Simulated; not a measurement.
**Trilayer ZrBr: surface electronic structure**

Aim: the bands that angle-resolved photoemission would see on trilayer ZrBr, and the vacuum level.

Calculated with an electronic-structure code; DFT, PBEsol, plane-wave PAW, default files, scalar-relativistic, in the first sound run; inputs show where later runs differ.

This is a report of a sequence of runs, with most program output left out.

## 1. The starting structure

It takes space group P-3m1 (No. 164, trigonal). Conventional cell: a = 3.454 Å, b = 3.454 Å, c = 9.989 Å, α = 90.00°, β = 90.00°, γ = 120.00°. Zr has 3 Br at 2.78 Å nearest. Br has 3 Zr at 2.78 Å nearest. Farther neighbours and most contacts between anions are not listed.

## 2. The crystal that the slab is cut from

The crystal itself, as given and without relaxation, is the reference for what the surface changes.

Input file input.yaml:

```yaml
crystal:
  lattice:
    - [3.4543871541, 0.0, 0.0]
    - [-1.7271935771, 2.99158703, 0.0]
    - [0.0, 0.0, 9.98886383]
  atoms:
    - { symbol: Zr, position: [0.3333333333, 0.6666666667, 0.3765173] }
    - { symbol: Zr, position: [0.6666666667, 0.3333333333, 0.6234827] }
    - { symbol: Br, position: [0.3333333333, 0.6666666667, 0.81741851] }
    - { symbol: Br, position: [0.6666666667, 0.3333333333, 0.18258149] }
kpoints:
  mp_grid: { grid: [12, 12, 4] }
scf:
  occupations: { method: fermi_dirac, width: 0.05 }
  n_extra_bands: 4
hamiltonian:
  xc: pbesol
  pseudopotentials: { kind: paw }
output:
  forces: true
  stress: true
```

Run with:

```
> dft run input.yaml --threads 4 --pin off --max-ram 14336MiB --backend cpu --events-out ev --progress --plain --runs-dir out
```

Wall time 3.1 s (4 threads of Arm Neoverse V1, shared host); peak memory 0.47 GiB.

Numbers from this step:

| Quantity | Value |
| --- | --- |
| free energy | -13734.1502 eV |
| energy at zero smearing | -13734.1394 eV |
| smearing term TS | 0.02171 eV |
| Fermi energy | 9.358 eV |
| symmetry operations | 12 |
| pressure | -2.871 GPa |

Forces of up to 0.29 eV/Å remain, so this geometry is not at rest at this level. At -2.9 GPa the cell is away from the equilibrium volume of this level: left free, it would shrink.

## 3. Relaxing the atoms

System of this step: ZrBr. The cell holds 12 atoms: 6 Br and 6 Zr. Its edges and angles: a = 3.454 Å, b = 3.454 Å, c = 41.319 Å, α = 90.0°, β = 90.0°, γ = 120.0°. It derives from ZrBr. How the cell was made: sheets cut from a layered crystal; 3 sheets. Regions: L1, 1 atom (1 Br); L2, 1 atom (1 Zr); L3, 1 atom (1 Zr); mid, 2 atoms (2 Zr); rest, 7 atoms (5 Br and 2 Zr). Vacuum lies along c.

Levels and vacuum steps follow bond lengths, so the atoms are relaxed first. A dispersion term is on, which sets the spacing of the sheets.

Input file input.yaml:

```yaml
crystal:
  lattice:
    - [3.454387154, 0.0, 0.0]
    - [-1.727193577, 2.99158703, 0.0]
    - [0.0, 0.0, 41.319028207]
  atoms:
    - { symbol: Br, position: [0.333333333, 0.666666667, 0.818485566] }
    - { symbol: Zr, position: [0.666666667, 0.333333333, 0.771601637] }
    - { symbol: Zr, position: [0.333333333, 0.666666667, 0.711897819] }
    - { symbol: Br, position: [0.666666667, 0.333333333, 0.66501389] }
    - { symbol: Br, position: [0.333333333, 0.666666667, 0.576735838] }
    - { symbol: Zr, position: [0.666666667, 0.333333333, 0.529851909] }
    - { symbol: Zr, position: [0.333333333, 0.666666667, 0.470148091] }
    - { symbol: Br, position: [0.666666667, 0.333333333, 0.423264162] }
    - { symbol: Br, position: [0.333333333, 0.666666667, 0.33498611] }
    - { symbol: Zr, position: [0.666666667, 0.333333333, 0.288102181] }
    - { symbol: Zr, position: [0.333333333, 0.666666667, 0.228398363] }
    - { symbol: Br, position: [0.666666667, 0.333333333, 0.181514434] }
kpoints:
  mp_grid: { grid: [12, 12, 1] }
scf:
  occupations: { method: fermi_dirac, width: 0.05 }
  n_extra_bands: 11
hamiltonian:
  xc: pbesol
  pseudopotentials: { kind: paw }
  dispersion: d3bj
output:
  forces: true
  write_potential: true
  volumetric_format: []
relax:
  f_tol: 0.03
  max_steps: 45
  cell: { fix: [c, alpha, beta] }
```

It took 79 s on 4 threads; peak memory 1.3 GiB.

Step by step:

```csv
step,energy less that of the first step (eV),largest force component (eV/Å),pressure (GPa),volume (Å³)
1,0.0000,0.3712,-3.58,426.99
2,-0.1457,0.5759,2.43,386.73
3,-0.3862,0.1028,-0.71,402.37
4,-0.4398,0.0622,-0.49,402.00
5,-0.4741,0.0299,-0.18,401.73
6,-0.4791,0.0279,0.06,402.39
7,-0.4809,0.0179,0.01,402.50
8*,-0.4788,0.0179,0.01,402.50
```

Relaxation steps marked * repeat the geometry before them on a plane-wave basis chosen anew for their cell, so energy and pressure can jump there.

The run keeps the 12 symmetry operations that it works with, so distortions that break them were not tested.

```csv
cell as run,before,after,change
a (Å),3.454,3.354,-2.9 %
b (Å),3.454,3.354,-2.9 %
```

The atoms that moved most (Å, along periodic axes as changes of fractional coordinates times the final cell, across vacuum about the mean position):

```csv
atom,dx,dy,dz,length
Br1,0.000,0.000,-0.687,0.687
Br12,0.000,0.000,0.687,0.687
Zr11,0.000,0.000,0.672,0.672
Zr2,0.000,0.000,-0.672,0.672
Zr3,0.000,0.000,-0.660,0.660
Zr10,0.000,0.000,0.660,0.660
Br9,0.000,0.000,0.635,0.635
Br4,0.000,0.000,-0.635,0.635
```

This step gave:

```yaml
free_energy: -41206.9978 eV
energy_at_zero_smearing: -41206.9664 eV
smearing_term_ts: 0.06283 eV
fermi_energy: 6.241 eV
pressure: 0.01188 GPa
work_function_upper_face: 4.046 eV
work_function_lower_face: 4.046 eV
```

Moves this large partly reflect the lattice, which isn't this functional's own: the parent crystal stands at -2.9 GPa.

## 4. Bands by layer

The main run: bands along the zone's path, each state's share in the top and middle regions, the DOS and the planar potential.

Input file input.yaml:

```yaml
crystal:
  lattice:
    - [3.3538514489, 0.0, 0.0]
    - [-1.6769257244, 2.9045205553, 0.0]
    - [0.0, 0.0, 41.319028207]
  atoms:
    - { symbol: Br, position: [0.3333333333, 0.6666666667, 0.8018483594] }
    - { symbol: Zr, position: [0.6666666667, 0.3333333333, 0.7553429471] }
    - { symbol: Zr, position: [0.3333333333, 0.6666666667, 0.6959278141] }
    - { symbol: Br, position: [0.6666666667, 0.3333333333, 0.6496392191] }
    - { symbol: Br, position: [0.3333333333, 0.6666666667, 0.5759547866] }
    - { symbol: Zr, position: [0.6666666667, 0.3333333333, 0.5296743472] }
    - { symbol: Zr, position: [0.3333333333, 0.6666666667, 0.4703256528] }
    - { symbol: Br, position: [0.6666666667, 0.3333333333, 0.4240452134] }
    - { symbol: Br, position: [0.3333333333, 0.6666666667, 0.3503607809] }
    - { symbol: Zr, position: [0.6666666667, 0.3333333333, 0.3040721859] }
    - { symbol: Zr, position: [0.3333333333, 0.6666666667, 0.2446570529] }
    - { symbol: Br, position: [0.6666666667, 0.3333333333, 0.1981516406] }
kpoints:
  mp_grid: { grid: [12, 12, 1] }
scf:
  occupations: { method: fermi_dirac, width: 0.05 }
  n_extra_bands: 15
hamiltonian:
  xc: pbesol
  pseudopotentials: { kind: paw }
output:
  forces: true
  write_potential: true
  volumetric_format: []
  dos:
    projected: true
    de: 0.05
    e_range: [-30, 12]
    method: { smearing: { sigma: 0.15, scheme: gaussian } }
  eigenstates:
    kpoints:
      - [0.33333333, 0.33333333, 0.0]
      - [0.3125, 0.3125, 0.0]
      - [0.29166667, 0.29166667, 0.0]
      - [0.27083333, 0.27083333, 0.0]
      - [0.25, 0.25, 0.0]
      - [0.22916667, 0.22916667, 0.0]
      # [... 30 more points ...]
      - [0.375, 0.25, 0.0]
      - [0.35416667, 0.29166667, 0.0]
    e_range: [-8.0, 4.0]
    unfold:
      supercell_matrix: [[1, 0, 0], [0, 1, 0], [0, 0, 1]]
      layers:
        axis: 3
        edges: [0.101344, 0.274364, 0.423786, 0.576214, 0.725635, 0.898655]
```

Wall time 29 s (4 threads); peak memory 1.4 GiB.

This step gave:

| Quantity | Value |
| --- | --- |
| free energy | -41202.4311 eV |
| energy at zero smearing | -41202.3997 eV |
| zero of energy | Fermi level |
| share of occupied states in no projected shell | 0.0074 of the occupied states in the window |
| DOS at the Fermi level | 7.189 states/eV/cell |

A(k,E), total over k along the path and E. Zero: Fermi level.

Values in eV⁻¹, 12 rows by 16 columns, each cell a mean:
```
 0.6  2.3  4.8  5.5  3.7  1.4  0.7  0.9  2.4  5.9  4.7  1.5  0.8  0.6  0.6  0.5
 3.3  2.2  2.7  3.3  5.2  6.9  7.1  7.1  7.5  5.4  3.4  3.3  3.5  4.1  4.0  3.5
 3.5  4.6  3.9  2.8  5.8  8.9  9.1  9.0  7.0  2.3  3.1  3.1  2.8  2.5  2.8  3.4
 5.4  4.6  4.7  5.8  3.5  0.8  0.6  0.6  1.7  4.9  3.1  1.0  0.6  0.7  2.1  5.2
 4.4  5.2  4.7  3.6  3.6  3.1  2.6  2.8  3.3  3.6  4.5  6.5  6.7  8.1  7.6  4.6
 0.4  0.5  1.4  2.7  3.3  4.4  6.2  5.5  3.9  3.4  3.1  2.9  3.0  1.5  0.5  0.4
 0.2  0.2  0.3  1.3  5.5  9.1 11.0 10.9  7.0  5.8  3.9  1.8  1.1  0.5  0.2  0.2
 0.5  0.6  2.9  5.6  4.0  3.6  0.5  1.2  4.9  1.4  3.1  5.2  5.8  5.1  0.8  0.5
 6.4  8.9  7.9  5.3  5.1  0.8  0.4  0.5  2.0  6.1  3.6  4.3  4.8  6.4  9.6  6.5
 8.5  4.7  5.4  6.6  3.4  3.3  2.7  2.9  3.4  4.9  5.9  2.7  2.1  1.8  3.4  8.2
 4.6  5.8  3.7  1.7  2.2  2.7  3.2  3.1  2.4  2.1  3.8  5.4  3.8  4.7  6.0  4.8
 0.3  0.3  0.2  0.2  0.2  0.3  0.7  0.5  0.2  0.2  0.2  1.1  2.9  2.0  0.6  0.3
```
Columns: k along the path (Å⁻¹) from 0 to 2.96; rows upwards: E (eV) from -7.7 to 2.55.

A(k,E), top over k along the path and E. Zero: Fermi level.

Ten even steps from '0' (0.02 eV⁻¹) to '9' (2.89 eV⁻¹), each cell a mean:
```
000343111100000123441000000000
000013453100000023310000000000
000000013542223543322222221000
554322222246875432100011234555
112310011476566410012211100011
000012335310000254320000000000
221122321000000001220000000012
344443321000000001112222234544
333221012211111222233334454333
000012223333333322233333210000
000000000123542110000000000000
000000002469997552100000000000
000000144242013213554221000000
000002421410000310012344520000
000133103100000041000000142000
555741132000000014101122238755
136445741000000003655444332441
641025445310001245540000000036
555541000244444310024100000355
001000000000000000002443455310
000000000000000000000012210000
000000000000000000000000000000
```
Columns: k along the path (Å⁻¹) from 0 to 2.96; rows upwards: E (eV) from -7.7 to 2.55.

A(k,E), middle over k along the path and E. Zero: Fermi level.

Ten even steps from '_' (0.03 eV⁻¹) to '@' (4.54 eV⁻¹), each cell a mean:
```
____..--::::--......__________....::==--::..________________
________::----==--..____________::==--::____________________
____________....--**++--::::==++==----------------::..______
====----------------++##@@%%**++==--..____....::::==++++++==
::::----::..__..::++%%%%####%%++..____..----::....____....::
________::----==**==..______..--**++--::____________________
--::::::::--==--..________________::--::______________..::--
==++++++++==--::..______________......::----------==++**++==
--------::......::::::::::::::::::::--------======++++==----
________..::------::::::::::::::::--------======--..________
__________________..::------::....__________________________
________________..--++##@@%%++==--..________________________
______________----::==::__..--::::--==--::......____________
__________..--::__--..________--..____..::--------..________
______..----..__::..____________--______________..--::______
--====++==::::--::______________..==::::::::::::::::======--
__..--::....----::......____....::::::......::::::::::--..__
----::....::::______..........______::::..____________..----
++--::----::::....________________..::--..____________..--++
__..::..________..................______::--::....::----..__
________________________..________________..::--::::..______
____________________________________________________________
```
Columns: k along the path (Å⁻¹) from 0 to 2.96; rows upwards: E (eV) from -7.7 to 2.55.

Peaks of A(k,E) at the labelled points: for each region the eleven nearest the zero at most, each over 6 % of that point's highest, and the highest may be left out; weight and spread sum the levels within three half widths or 0.3 eV, so near peaks share levels. Peaks of the spectral function, the first 40 of 70 rows:

```csv
point,weight on,E (eV),A (1/eV),weight near the peak,rms spread of levels (eV)
K,total,-6.18,9.18,8,0.132
K,total,-5.88,24.1,10,0.094
K,total,-4.72,18.1,6,0.028
K,total,-1.4,10.01,3,0.005
K,total,-0.72,18.67,6,0.02
K,total,0.92,10.54,6,0.136
K,top,-5.96,3.439,1.998,0.142
K,top,-5.68,3.579,1.987,0.139
K,top,-4.76,3.242,1.002,0.005
K,top,-1.4,1.669,0.5,0.004
K,top,-0.72,3.139,1,0.017
K,top,0.9,2.815,1,0.069
K,middle,-6.2,2.311,0.655,0.079
K,middle,-5.88,5.497,1.772,0.028
K,middle,-4.7,3.593,1.117,0.005
K,middle,-1.4,3.294,0.991,0.006
K,middle,-0.72,5.911,1.94,0.024
K,middle,0.7,2.264,0.836,0.085
K,middle,1.02,3.268,1.307,0.114
Γ,total,-6.12,6.501,2,0.018
Γ,total,-5.6,4.005,2,0.118
Γ,total,-5.38,3.904,2,0.118
Γ,total,-2.68,30.09,13,0.074
Γ,total,-2.04,5.447,2,0.091
Γ,total,-1.86,5.133,2,0.091
Γ,total,-1.52,4.948,2,0.078
Γ,total,-1.38,4.757,2,0.078
Γ,total,0.7,28.99,9,0.018
Γ,total,1.1,20.29,6,0.018
Γ,top,-6.12,2.707,0.875,0.018
Γ,top,-2.64,5.971,2.285,0.097
Γ,top,-2.04,1.402,0.551,0.091
Γ,top,-1.88,1.209,0.551,0.091
Γ,top,-1.52,0.598,0.169,0.072
Γ,top,0.7,4.763,1.488,0.02
Γ,top,1.1,3.415,1.004,0.015
Γ,middle,-6.86,1.281,0.526,0.067
Γ,middle,-5.6,1.048,0.596,0.117
Γ,middle,-5.38,1.219,0.596,0.117
Γ,middle,-2.7,6.444,2.978,0.083
```

The DOS has structure finer than the step of the table below, so its rows give means over 1 eV, whole bins alone (the curve runs from -29.3 to 2.33 eV). Peaks (eV: height): total -26.9: 64.2, -16.3: 18.2, -4.8: 17.4, -1.5: 12.6; Br 4p -6.3: 9.76, -5.3: 11.0, -4.8: 13.5, -3.8: 7.58; Zr 4d -1.4: 9.90, -0.9: 10.1, 0.0: 6.66, 0.8: 10.1; Zr 5s -16.8: 0.774, -5.3: 1.03, -1.9: 2.83; Zr 5p* -4.8: 0.280, -1.5: 0.469, -1.0: 0.548, 0.7: 0.780.

* holds the states left over by the projection beside any projected weight of its own. Table of DOS by E, zero at the Fermi level; means over each step; values in states/eV/cell:

```csv
E (eV),total,Br 4p,Zr 4d,Zr 5s,Zr 5p*,Br 4s,Zr 4p
-28,0.407,0.00317,0.00291,0.00261,0,0.00204,0.397
-27,35.4,0.176,0.212,0.159,0,0.0662,34.7
-26,0.239,5.0e-4,6.3e-4,2.7e-4,0,6.4e-5,0.238
-25,0,0,0,0,0,0,0
-24,0,0,0,0,0,0,0
-23,0,0,0,0,0,0,0
-22,0,0,0,0,0,0,0
-21,0,0,0,0,0,0,0
-20,0,0,0,0,0,0,0
-19,0,0,0,0,0,0,0
-18,0.00336,2.2e-5,5.8e-5,5.6e-4,4.1e-5,0.00268,0
-17,4.52,0.0595,0.191,0.470,0.0574,3.74,0
-16,7.48,0.0505,0.521,0.180,0.0662,6.65,0
-15,0,0,0,0,0,0,0
-14,0,0,0,0,0,0,0
-13,0,0,0,0,0,0,0
-12,0,0,0,0,0,0,0
-11,0,0,0,0,0,0,0
-10,0,0,0,0,0,0,0
-9,0,0,0,0,0,0,0
-8,0,0,0,0,0,0,0
-7,3.20,2.65,0.328,0.169,0.0356,0.0129,0
-6,7.92,6.42,0.831,0.472,0.0976,0.0958,0
-5,13.3,10.3,1.80,0.648,0.207,0.330,0
-4,7.07,5.78,1.03,0.128,0.0863,0.0468,0
-3,4.53,3.76,0.672,0.0486,0.0434,0.0106,0
-2,5.73,1.06,3.02,1.38,0.243,0.0288,0
-1,10.3,0.892,8.47,0.510,0.404,0.0457,0
0,5.14,0.188,4.54,0.203,0.190,0.0244,0
1,9.61,0.807,8.16,0.197,0.434,0.0138,0
```

Simulated valence spectra by photon energy, shown to 13 eV, since a deeper line would dwarf them at some energies; the 100 % can be that line's tail at the edge; this run's widths, added to any smearing of the DOS itself: Gaussian 0.45 eV, Lorentzian 0.1 eV plus 0.03 an eV of depth. The intensity by binding energy, zero at the Fermi level; values in % of the maximum within 13 eV:

```csv
binding energy (eV),21.2 eV,150 eV,1486.7 eV,5414.7 eV
-1.0,1.05,1.15,1.03,0.913
-0.5,2.39,2.49,1.95,1.40
0.0,18.6,18.6,12.5,6.27
0.5,40.7,40.1,27.3,13.6
1.0,76.0,75.4,52.0,27.7
1.5,70.5,71.7,51.0,32.3
2.0,33.8,36.6,30.0,27.4
2.5,17.4,17.1,16.9,16.2
3.0,40.5,37.2,39.8,37.6
3.5,57.8,52.7,57.6,54.8
4.0,55.5,50.3,57.2,55.8
4.5,70.3,64.3,75.5,76.2
5.0,99.4,99.5,99.1,99.1
5.5,69.5,68.9,71.6,73.3
6.0,59.6,57.7,61.1,61.2
6.5,55.0,48.9,60.1,61.0
7.0,20.3,17.5,23.5,24.4
7.5,4.79,4.55,5.81,6.22
8.0,2.18,2.39,2.87,3.23
8.5,1.36,1.71,2.02,2.40
9.0,0.953,1.39,1.63,2.06
9.5,0.715,1.24,1.44,1.92
10.0,0.559,1.17,1.35,1.90
10.5,0.452,1.17,1.33,1.96
11.0,0.374,1.21,1.36,2.10
11.5,-,1.32,1.43,2.32
12.0,-,1.48,1.57,2.65
12.5,-,1.74,1.78,3.13
```

Maxima picked by a test of local sharpness, so broad peaks and shoulders can be missing; peaks within 0.45 eV of a curve's cut are left out. Valence peaks, by row:

```csv
photon energy (eV),binding energy (eV),height (% of the maximum within 13 eV),main shell,its share (%)
21.2,6.25,62.79,Br 4p,88.47
21.2,4.95,100,Br 4p,85.85
21.2,3.7,60.95,Br 4p,85.26
21.2,1.15,77.7,Zr 4d,88.21
150,26.95,193.6,Zr 4p,98.63
150,16.35,131.4,Br 4s,95.67
150,6.15,58.46,Br 4p,82.34
150,5,100,Br 4p,78.55
150,3.7,55.58,Br 4p,81.9
150,1.15,77.32,Zr 4d,85.93
1487,26.95,451.9,Zr 4p,99.5
1487,16.35,100.4,Br 4s,95.08
1487,6.25,66.66,Br 4p,89.54
1487,4.9,100,Br 4p,85.65
1487,3.75,61.2,Br 4p,88.99
1487,1.2,53.79,Zr 4d,76.06
5415,26.95,570.9,Zr 4p,99.47
5415,16.35,225,Br 4s,97.84
5415,6.3,67.05,Br 4p,89.43
5415,4.9,100,Br 4p,83.69
5415,3.75,58.75,Br 4p,92.1
5415,1.7,33.35,Br 4p,37.87
```

The planar mean, electrostatic potential oscillates, so the rows of the table below give means over windows of 2.3 Å about each position, cut where the curve ends. Its maxima inside the range that stand out by 2 % of the span (Å: eV): 9.0: -3.65, 11.3: -0.142, 13.6: -3.77, 16.1: 3.18, 18.4: -3.78, 20.7: -0.155, 23.0: -3.78, 25.3: 3.18, 27.7: -3.77, 30.0: -0.142, 32.3: -3.65. Its minima: 8.2: -13.9, 10.0: -16.6, 12.6: -16.6, 14.5: -14.0, 17.5: -14.0, 19.4: -16.6, 22.0: -16.6, 23.8: -14.0, 26.8: -14.0, 28.7: -16.6, 31.3: -16.6, 33.1: -13.9.

From the Fermi level. Planar mean, electrostatic potential against z; means over each step:

```csv
z (Å),"planar mean, electrostatic potential (eV)"
1.15,4.05
3.45,4.05
5.75,3.92
8.05,-6.37
10.35,-8.61
12.65,-9.18
14.95,-5.35
17.25,-6.03
19.55,-8.81
21.85,-8.94
24.15,-5.77
26.45,-5.64
28.75,-9.02
31.05,-8.73
33.35,-6.11
35.65,3.95
37.95,4.05
40.25,4.05
```

(Part 1 of 3 ends here.)

[Logs are printed without paths, hosts, clocks, repeated set-up lines and the standing remarks that a program may print on its own settings, such as how far it seeks lower states.]

[Hosts, paths, dates, database ids (printed as entryN), source tags and the programs' standing remarks are cut or masked in the printed files.]

[Maps of the electrostatic potential energy from the program leave out the sawtooth potential of an applied field or a dipole correction, so their vacuum need not be flat; work functions include it.]
